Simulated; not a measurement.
## BaTiO3 (R3m): G0W0 levels on several kinds of atomic data

Aim: G0W0 levels of BaTiO3 (R3m) at Γ with PAW set soft_1, hard PAW, norm-conserving and all-electron data.

Main program and level: unnamed code; G0W0 on LDA, plane waves, several kinds of atomic data.

## Step 1: The starting structure

The structure is trigonal, space group R3m (No. 160). Conventional cell: a = 5.655 Å, b = 5.655 Å, c = 6.955 Å, α = 90.00°, β = 90.00°, γ = 120.00°. Ba has 12 O at 2.79 to 2.89 Å nearest. Ti has 6 O at 1.87 to 2.14 Å nearest. O has 2 Ti at 1.87 to 2.14 Å and 4 Ba at 2.79 to 2.89 Å nearest. Farther neighbours and most contacts between anions are not listed.

The cell and positions come from the Crystallography Open Database and are kept as given unless a step says otherwise. Spin-orbit coupling is left out unless a step names it.

## Step 2: PAW set soft_1 data

Now the one-shot GW correction: screening in the RPA, then the self-energy of the levels asked for. This step takes PAW set soft_1 files.

This step: G0W0 on LDA, plane waves, PAW; PAW set soft_1.

Contents of input.yaml:

```yaml
crystal:
  lattice:
    - [2.8273666084, 1.6323808724, 2.3183934932]
    - [-2.8273666084, 1.6323808724, 2.3183934932]
    - [0.0, -3.2647617449, 2.3183934932]
  atoms:
    - { symbol: Ba, position: [0.0, 0.0, 0.0] }
    - { symbol: Ti, position: [0.4845, 0.4845, 0.4845] }
    - { symbol: O, position: [0.5086, 0.5086, 0.0175] }
    - { symbol: O, position: [0.0175, 0.5086, 0.5086] }
    - { symbol: O, position: [0.5086, 0.0175, 0.5086] }
kpoints:
  mp_grid: { grid: [4, 4, 4] }
hamiltonian:
  xc: lda
  pseudopotentials: { kind: paw, paw: { folder: soft_1 }, xc_functional: pbe }
scf:
  occupations: { method: fixed }
gw:
  n_empty_bands: 267
  ecut_chi: 150.0
  qp_bands: [v6, c3]
  qp_kpoints: [[0, 0, 0]]
  screening: { model: contour_deformation }
```

Started as:

```console
> dft run input.yaml --threads 4 --pin off --max-ram 138240MiB --backend cuda --events-out ev --progress --plain --runs-dir out --devices 1 --max-vram 26GiB
```

Numbers of over 12 decimals in the logs are rounded to 6 here.

The program printed:

```text
GPUs: using 1 of 1 available (devices: 1).
Engine: dft, x86_64-unknown-linux-gnu
Pseudopotentials: kind: paw
Pseudopotential: Ba, paw, valence charge 10, recommended cutoff 420 eV (normal), soft_1/Ba.paw
Pseudopotential: Ti, paw, valence charge 12, recommended cutoff 420 eV (normal), soft_1/Ti.paw
Pseudopotential: O, paw, valence charge 6, recommended cutoff 420 eV (normal), soft_1/O.paw
Functional definition: SPW92
  exchange = slater_x
  correlation = pw_c
device memory: the entry about to start is reckoned to put 0.6 GiB on a device that reports 65.5 GiB free (of which the cap on the GPU budget leaves the run 26.0 GiB)
GPU FFT provider: cuFFT
GPU libraries: cuBLAS 13.8.2, cuFFT 12.4.0, cuSOLVER 12.3.4
Crystal: 5 atoms, lattice volume = 64.201 Å³
Basis set: ecut = 420 eV, 1237 PW (Γ)
Bands: 25, of which v1, the nominal top of the filled ones, is band 20 counted from 1 (19 counted from 0)
Symmetry: 6 space group operations
Space group: R3m (ITA 160), of the structure as read, at distance tolerance 4.0e-5 Å
k-points: 13 of 64 (time reversal used)
Non-local potential: Ba, projectors of the file, l = 0: 3, l = 1: 2, l = 2: 2, l = 3: 2
Non-local potential: Ti, projectors of the file, l = 0: 3, l = 1: 2, l = 2: 3, l = 3: 1
Non-local potential: O, projectors of the file, l = 0: 2, l = 1: 2, l = 2: 1
PAW form: soft (Blöchl's): semilocal exchange-correlation on the pseudo side does not see the compensation charge
PAW frozen core: Ba, regenerated for the run's functional, and the local potential with it (the file was generated under x = pbe(κ = 0.804, μ = 0.219515), c = pbe(β = 0.066725))
PAW frozen core: Ti, regenerated for the run's functional, and the local potential with it (the file was generated under x = pbe(κ = 0.804, μ = 0.219515), c = pbe(β = 0.066725))
PAW frozen core: O, regenerated for the run's functional, and the local potential with it (the file was generated under x = pbe(κ = 0.804, μ = 0.219515), c = pbe(β = 0.066725))
PAW one-centre angular grid: Ba, 194 points (default); XC on 64 Gauss nodes
PAW one-centre angular grid: Ti, 590 points (default); XC on 64 Gauss nodes
PAW one-centre angular grid: O, 110 points (default); XC on 64 Gauss nodes
Initial density: superposition of atomic densities (chi_scale 0.1, normalization cell, long waves kept (reshape's long-wave potential 0.00 eV rms))
Initial wavefunctions: pseudopotential atomic-orbital guess
GPU buffer pool allocated for 19683 grid points (all kernels)
GPU transforms: local potential and band sums: pruned to the plane-wave sphere, on 27×27×27
Functional: x = slater, c = lda
SCF iter   1: F=—  HF=-9905.097852 eV  |F-HF|=—  |Δ(HF+E_count)|=         —  Δρ=5.59e-2  dr2=1.95e0  ethr=3.10e-3  ⟨swp⟩=4.8  Hψ=1256  notcnv=0  defer=25
preconditioner: auto → Resta (q_TF=auto, 2.521 Å⁻¹)  ε∞=5.8  [insulator: Δε(μ)=2.556 eV  Ē_g=11.529 eV  n_scr=18 (ndim 8)  ℏωp=25.4 eV  f_vac=0.000  ε∞_Penn≈5.8]
SCF iter   2: F=—  HF=-9904.694431 eV  |F-HF|=—  |Δ(HF+E_count)|=   4.03e-1  Δρ=2.35e-2  dr2=4.91e-1  ethr=3.10e-3  ⟨swp⟩=2.5  Hψ=596  notcnv=0  defer=18
SCF iter   3: F=—  HF=-9904.624218 eV  |F-HF|=—  |Δ(HF+E_count)|=   7.02e-2  Δρ=1.78e-2  dr2=1.94e-1  ethr=1.23e-3  ⟨swp⟩=2.2  Hψ=543  notcnv=0  defer=26
SCF iter   4: F=—  HF=-9904.591466 eV  |F-HF|=—  |Δ(HF+E_count)|=   3.28e-2  Δρ=6.86e-3  dr2=3.54e-2  ethr=4.85e-4  ⟨swp⟩=2.4  Hψ=629  notcnv=0  defer=25
SCF iter   5: F=—  HF=-9904.584193 eV  |F-HF|=—  |Δ(HF+E_count)|=   7.27e-3  Δρ=1.62e-3  dr2=1.72e-3  ethr=8.84e-5  ⟨swp⟩=2.1  Hψ=458  notcnv=0  defer=36
SCF iter   6: F=—  HF=-9904.583861 eV  |F-HF|=—  |Δ(HF+E_count)|=   3.32e-4  Δρ=3.14e-4  dr2=7.01e-5  ethr=4.29e-6  ⟨swp⟩=2.2  Hψ=493  notcnv=0  defer=37
SCF iter   7: F=—  HF=-9904.583850 eV  |F-HF|=—  |Δ(HF+E_count)|=   1.10e-5  Δρ=3.17e-5  dr2=5.00e-7  ethr=1.75e-7  ⟨swp⟩=2.2  Hψ=497  notcnv=0  defer=15
SCF iter   8: F=-9904.583849 eV  HF=-9904.583849 eV  |F-HF|=7.15e-9  |Δ(HF+E_count)|=   4.76e-8  Δρ=6.16e-6  dr2=1.71e-8  ethr=2.50e-10  ⟨swp⟩=8.5  Hψ=1296  notcnv=0
SCF 1 converged in 8 iterations: F = -9904.583849 eV  dr2 = 1.71e-8
[...]
device memory: the entry about to start is reckoned to put 0.7 GiB on a device that reports 65.4 GiB free (of which the cap on the GPU budget leaves the run 26.0 GiB)
NSCF: frozen V_eff on 13 k-points, pencils in batches of 32, up to order 100
[...]
device memory: the entry about to start is reckoned to put 6.3 GiB on a device that reports 65.4 GiB free (of which the cap on the GPU budget leaves the run 26.0 GiB)
NSCF: frozen V_eff on 13 k-points
G₀W₀ screening: q 1/13
[... further progress lines ...]
device memory: the entry about to start is reckoned to put 0.3 GiB on a device that reports 60.5 GiB free (of which the cap on the GPU budget leaves the run 26.0 GiB)
NSCF: frozen V_eff on 1 k-points
device memory: the entry about to start is reckoned to put 0.3 GiB on a device that reports 60.5 GiB free (of which the cap on the GPU budget leaves the run 26.0 GiB)
NSCF: frozen V_eff on 1 k-points
device memory: the entry about to start is reckoned to put 0.3 GiB on a device that reports 60.5 GiB free (of which the cap on the GPU budget leaves the run 26.0 GiB)
NSCF: frozen V_eff on 1 k-points
SCF converged after 8 iterations
Free energy (F): -9904.583849 eV
Harris-Foulkes:  -9904.583849 eV  (|F-HF|=7.15e-9)
Internal energy: -9904.583849 eV  (E = F + TS)
E sigma→0 (E₀):  -9904.583849 eV
Fermi energy:    9.818031 eV
--- Per-component energies (eV) ---
  E_band       = -151.076828
  E_kinetic    = 942.908697
  E_local      = -2203.235027  (includes V_loc(G=0)·N_el)
  E_nonlocal   = 320.908708
  E_hartree    = 842.706114
  E_xc         = -526.072883
  E_vxc        = -549.301188  (∫ρ·V_xc dr)
  E_paw        = -6473.487251  (= ΣΔE_a)
  E_vpaw       = -347.775393  (= ΣTr[D̂ρ^β])
  E_aug_tail   = 0.002241  (compensation charges beyond the density's cutoff)
  E_ewald      = -2809.213684
  E_core_change = 0.899235  (= ΣΔE_core)
  E_smearing   = -0.000000  (= −TS)
  E_closure    = -0.000000  (closes the sum)
  Σ components = -9904.583849   (vs F -9904.583849, Δ=0.00e0)
--- Band table (eV; the first three rows and the last of 13) ---
  k-point 0: bands = [... 16 lower, 8.7190, 9.3230, 9.4671, 9.4671, 12.1724, 12.1724, 12.3276, 14.3943, ... 1 higher]
  k-point 1: bands = [... 16 lower, 8.3858, 8.6098, 9.1870, 9.2337, 12.2621, 12.8858, 12.9677, 14.3854, ... 1 higher]
  k-point 2: bands = [... 16 lower, 8.1369, 8.1936, 8.8900, 9.0296, 12.3296, 13.6160, 13.7113, 14.3554, ... 1 higher]
  k-point 12: bands = [... 16 lower, 7.5310, 9.8031, 9.8031, 9.8180, 14.1730, 14.3218, 14.3218, 16.4735, ... 1 higher]
--- G₀W₀: contour deformation, 7 samples at zero and on the imaginary axis and 1 off it, 64 q-points, 267 empty bands' worth ---
  eigenvalues of the whole cell's RPA ε∞ on this k-mesh (on a slab, of 1 + 4πα/V) = 5.3904, 5.8607, 5.8607; static W/v taken at q = 0 is 0.175482
  bands read: the sum over 287 bands ends inside a degenerate multiplet in 1 slot, whose members it reads at an even weight; the widest, k=0: bands 287 to 288 (counted from 1) at 1/2 each
    ik  band        ε_KS         Σx   Σc(E_QP)       V_xc       Z   E_QP_lin       E_QP  E_QP is
     0    15      8.4812   -24.3885     4.4908   -19.5731  0.7064     8.1540     8.1567  root
     0    16      8.4812   -24.3885     4.4908   -19.5731  0.7064     8.1540     8.1567  root
     0    17      8.7190   -24.6278     4.6635   -19.6068  0.7111     8.3585     8.3615  root
     0    18      9.3230   -25.0133     3.7398   -21.0489  0.7284     9.0976     9.0984  root
     0    19      9.4671   -25.7743     4.0837   -21.4345  0.7298     9.2098     9.2109  root
     0    20      9.4671   -25.7743     4.0837   -21.4345  0.7298     9.2098     9.2109  root
     0    21     12.1724   -13.0308    -6.1884   -20.6661  0.7420    13.6575    13.6193  root
     0    22     12.1724   -13.0308    -6.1884   -20.6661  0.7420    13.6575    13.6193  root
     0    23     12.3276   -13.5127    -5.9726   -20.8902  0.7394    13.7687    13.7324  root
```

Elapsed: 9.2 s, on 1 × NVIDIA H100 80GB HBM3 (shared by 3 runs) with 4 threads of AMD EPYC 7R13 (Zen 3), shared host; peak memory 1.2 GiB.

The column dr2 measures how far the density is from self-consistency, as an energy; F and HF (Harris–Foulkes) agree once it is small.

This step gave:

```yaml
bands_summed: 287
rpa_eps_infinity_on_this_mesh_eigenvalues: 5.390, 5.861, 5.861
plane_waves_in_the_screening_matrix: 251
q_points_in_the_mesh: 64
least_direct_g0w0_gap_on_the_computed_points: 4.408 eV
```

## Step 3: Hard PAW data

This step: G0W0 on LDA, plane waves, PAW.

Edit input.yaml of step 2 so:

```diff
@@ -15,3 +15,3 @@
   xc: lda
-  pseudopotentials: { kind: paw, paw: { folder: soft_1 }, xc_functional: pbe }
+  pseudopotentials: { kind: paw, source: dft }
 scf:
```

The program printed:

```text
GPUs: using 1 of 1 available (devices: 1).
[...]
GPU FFT provider: cuFFT
GPU libraries: cuBLAS 13.8.2, cuFFT 12.4.0, cuSOLVER 12.3.4
Crystal: 5 atoms, lattice volume = 64.201 Å³
Basis set: ecut = 930 eV, 4103 PW (Γ)
Bands: 25, of which v1, the nominal top of the filled ones, is band 20 counted from 1 (19 counted from 0)
Symmetry: 6 space group operations
[...]
k-points: 13 of 64 (time reversal used)
[...]
GPU buffer pool allocated for 91125 grid points (all kernels)
[...]
SCF iter   1: F=—  HF=-9892.356771 eV  |F-HF|=—  |Δ(HF+E_count)|=         —  Δρ=8.81e-2  dr2=6.36e0  ethr=3.10e-3  ⟨swp⟩=4.2  Hψ=1290  notcnv=0  defer=18
[...]
SCF iter  10: F=-9890.373407 eV  HF=-9890.373407 eV  |F-HF|=1.28e-9  |Δ(HF+E_count)|=  8.59e-10  Δρ=2.47e-6  dr2=1.80e-9  ethr=2.50e-10  ⟨swp⟩=10.4  Hψ=1300  notcnv=0
SCF 1 converged in 10 iterations: F = -9890.373407 eV  dr2 = 1.80e-9
[...]
NSCF: frozen V_eff on 13 k-points, pencils in batches of 32, up to order 100
[...]
NSCF: frozen V_eff on 13 k-points
G₀W₀ screening: q 1/13
[... further progress lines ...]
[...]
SCF converged after 10 iterations
Free energy (F): -9890.373407 eV
[...]
Internal energy: -9890.373407 eV  (E = F + TS)
E sigma→0 (E₀):  -9890.373407 eV
Fermi energy:    9.874846 eV
[...]
--- Band table (eV; the first three rows and the last of 13) ---
  k-point 0: bands = [... 16 lower, 8.7712, 9.3730, 9.5176, 9.5176, 12.2217, 12.2217, 12.3771, 14.4458, ... 1 higher]
  k-point 1: bands = [... 16 lower, 8.4388, 8.6614, 9.2370, 9.2850, 12.3118, 12.9377, 13.0201, 14.4372, ... 1 higher]
  k-point 2: bands = [... 16 lower, 8.1898, 8.2461, 8.9403, 9.0813, 12.3798, 13.6714, 13.7672, 14.4071, ... 1 higher]
  k-point 12: bands = [... 16 lower, 7.5832, 9.8601, 9.8601, 9.8748, 14.2304, 14.3799, 14.3799, 16.5267, ... 1 higher]
[...]
0    15      8.5335   -24.3896     4.4641   -19.5762  0.7063     8.1809     8.1841  root
     0    16      8.5335   -24.3896     4.4641   -19.5762  0.7063     8.1809     8.1841  root
     0    17      8.7712   -24.6307     4.6358   -19.6117  0.7110     8.3846     8.3881  root
     0    18      9.3730   -25.0052     3.7098   -21.0390  0.7283     9.1154     9.1166  root
     0    19      9.5176   -25.7677     4.0515   -21.4269  0.7297     9.2269     9.2283  root
     0    20      9.5176   -25.7677     4.0515   -21.4269  0.7297     9.2269     9.2283  root
     0    21     12.2217   -13.0085    -6.2010   -20.6329  0.7422    13.6818    13.6451  root
     0    22     12.2217   -13.0085    -6.2010   -20.6329  0.7422    13.6818    13.6451  root
     0    23     12.3771   -13.4908    -5.9878   -20.8589  0.7396    13.7923    13.7574  root
```

Run time: 11 s. Hardware: 1 × NVIDIA H100 80GB HBM3 (shared by 3 runs) with 4 threads; peak memory 1.4 GiB; 18 s of CPU time.

This step gave:

```
bands summed                                 : 287
RPA ε∞ on this mesh (eigenvalues)            : 5.392, 5.862, 5.862
plane waves in the screening matrix          : 251
q-points in the mesh                         : 64
least direct G0W0 gap on the computed points : 4.417 eV
```

## Step 4: Norm-conserving data

This step: G0W0 on LDA, plane waves, norm-conserving pseudopotentials.

Edit input.yaml of step 3 so:

```diff
@@ -15,3 +15,3 @@
   xc: lda
-  pseudopotentials: { kind: paw, source: dft }
+  pseudopotentials: { kind: nc }
 scf:
```

The program printed:

```text
GPUs: using 1 of 1 available (devices: 1).
[...]
GPU FFT provider: cuFFT
GPU libraries: cuBLAS 13.8.2, cuFFT 12.4.0, cuSOLVER 12.3.4
Crystal: 5 atoms, lattice volume = 64.201 Å³
Basis set: ecut = 1142.878222 eV, 5599 PW (Γ)
Bands: 25, of which v1, the nominal top of the filled ones, is band 20 counted from 1 (19 counted from 0)
Symmetry: 6 space group operations
[...]
k-points: 13 of 64 (time reversal used)
[...]
0    18      9.3922   -25.0736     3.7439   -21.0749  0.7286     9.1363     9.1374  root
     0    19      9.5354   -25.8305     4.0800   -21.4630  0.7300     9.2465     9.2479  root
     0    20      9.5354   -25.8305     4.0800   -21.4630  0.7300     9.2465     9.2479  root
     0    21     12.2646   -12.9664    -6.1895   -20.6028  0.7430    13.7493    13.7115  root
     0    22     12.2646   -12.9664    -6.1895   -20.6028  0.7430    13.7493    13.7115  root
     0    23     12.4165   -13.4426    -5.9823   -20.8290  0.7404    13.8567    13.8206  root
[key lines of the parts left out:]
SCF converged after 9 iterations
Free energy (F): -3736.389914 eV
Fermi energy:    9.895894 eV
```

Elapsed: 13 s, on 1 × NVIDIA H100 80GB HBM3 (shared by 3 runs) with 4 threads; peak memory 1.5 GiB.

This step gave:

```
bands summed                                 : 287
RPA ε∞ on this mesh (eigenvalues)            : 5.354, 5.816, 5.816
plane waves in the screening matrix          : 251
least direct G0W0 gap on the computed points : 4.464 eV
```

## Step 5: All-electron data

This step: G0W0 on LDA, plane waves, all-electron datasets made for the crystal.

Edit input.yaml of step 4 so:

```diff
@@ -15,3 +15,3 @@
   xc: lda
-  pseudopotentials: { kind: nc }
+  pseudopotentials: { kind: all_electron }
 scf:
```

The program printed:

```text
GPUs: using 1 of 1 available (devices: 1).
[...]
GPU FFT provider: cuFFT
GPU libraries: cuBLAS 13.8.2, cuFFT 12.4.0, cuSOLVER 12.3.4
Crystal: 5 atoms, lattice volume = 64.201 Å³
Basis set: ecut = 2970 eV, 23643 PW (Γ)
Bands: 62, of which v1, the nominal top of the filled ones, is band 51 counted from 1 (50 counted from 0)
Symmetry: 6 space group operations
[...]
k-points: 13 of 64 (time reversal used)
[...]
0    49     14.8011   -25.0125     3.6993   -21.0520  0.7288    14.5387    14.5399  root
     0    50     14.9458   -25.7756     4.0420   -21.4397  0.7303    14.6504    14.6519  root
     0    51     14.9458   -25.7756     4.0420   -21.4397  0.7303    14.6504    14.6519  root
     0    52     17.6486   -13.0179    -6.2154   -20.6554  0.7427    19.1069    19.0707  root
     0    53     17.6486   -13.0179    -6.2154   -20.6554  0.7427    19.1069    19.0707  root
     0    54     17.8042   -13.5010    -6.0009   -20.8810  0.7401    19.2177    19.1833  root
[key lines of the parts left out:]
SCF converged after 12 iterations
Free energy (F): -250504.113827 eV
Fermi energy:    15.301963 eV
```

Elapsed: 50 s, on 1 × NVIDIA H100 80GB HBM3 (shared by 3 runs) with 4 threads; peak memory 4 GiB.

Numbers from this step:

* bands summed: 318
* RPA ε∞ on this mesh (eigenvalues): 5.397, 5.867, 5.867
* plane waves in the screening matrix: 251
* least direct G0W0 gap on the computed points: 4.419 eV

## Step 6: The levels at Γ

LDA levels at Γ, in eV from the top filled level at Γ, which need not be the valence top:

```tsv
band	PAW set soft_1	hard PAW	norm-conserving	all-electron
v6	-0.986	-0.984	-0.975	-0.985
v5	-0.986	-0.984	-0.975	-0.985
v4	-0.748	-0.746	-0.738	-0.748
v3	-0.144	-0.145	-0.143	-0.145
v2	0.000	0.000	0.000	0.000
v1	0.000	0.000	0.000	0.000
c1	2.705	2.704	2.729	2.703
c2	2.705	2.704	2.729	2.703
c3	2.861	2.860	2.881	2.858
```

G0W0 levels at Γ, in eV from the top filled level at Γ, which need not be the valence top:

```tsv
band	PAW set soft_1	hard PAW	norm-conserving	all-electron
v6	-1.054	-1.044	-1.038	-1.043
v5	-1.054	-1.044	-1.038	-1.043
v4	-0.849	-0.840	-0.835	-0.839
v3	-0.113	-0.112	-0.111	-0.112
v2	0.000	0.000	0.000	0.000
v1	0.000	0.000	0.000	0.000
c1	4.408	4.417	4.464	4.419
c2	4.408	4.417	4.464	4.419
c3	4.521	4.529	4.573	4.531
```

Times are wall times on 1 × NVIDIA H100 80GB HBM3 (shared by 3 runs) with 4 threads of AMD EPYC 7R13 (Zen 3), shared host, good to a factor of about two.

```tsv
data	cutoff (eV)	plane waves	electrons	time	host memory (GiB)
PAW set soft_1	420	1237	40.0	9.2 s	1.2
hard PAW	930	4103	40.0	11 s	1.4
norm-conserving	1143	5599	40.0	13 s	1.5
all-electron	2970	23643	102.0	50 s	4.0
```

## Step 7: Results

| Item | Value |
| --- | --- |
| PAW set soft_1 | direct gap at Γ 4.41 eV (start 2.71 eV) |
| hard PAW | direct gap at Γ 4.42 eV (start 2.70 eV) |
| norm-conserving | direct gap at Γ 4.46 eV (start 2.73 eV) |
| all-electron | direct gap at Γ 4.42 eV (start 2.70 eV) |
| settings | 4×4×4 mesh, 267 empty bands, screening to 150 eV |

What this shows: Against the all-electron run, the direct G0W0 gap at Γ differs by −0.01 eV (PAW set soft_1), −0.002 eV (hard PAW) and +0.04 eV (norm-conserving), and the starting gap by +0.003, +0.001 and +0.03 eV. The largest difference in any level is +0.04 eV, for c1 on norm-conserving data. All runs share mesh, empty bands and screening cutoff, which are modest; harder data converge more slowly in bands, so part of the differences is basis error. The many-body steps are scalar-relativistic: spin-orbit coupling is not in them.

[Paths, hosts, dates, memory and timing lines, banners, echoed tables and standing remarks are left out of the program output.]

[Logs are printed without paths, hosts, clocks, repeated set-up lines and the standing remarks that a program may print on its own settings, such as how far it seeks lower states.]

[Runs of the session that timed out or met a known fault of the program may be left out.]

[Cells called generated may have been cut or substituted from an entry of the Crystallography Open Database or the Materials Project.]

[Hosts, paths, dates, database ids (printed as entryN), source tags and the programs' standing remarks are cut or masked in the printed files.]
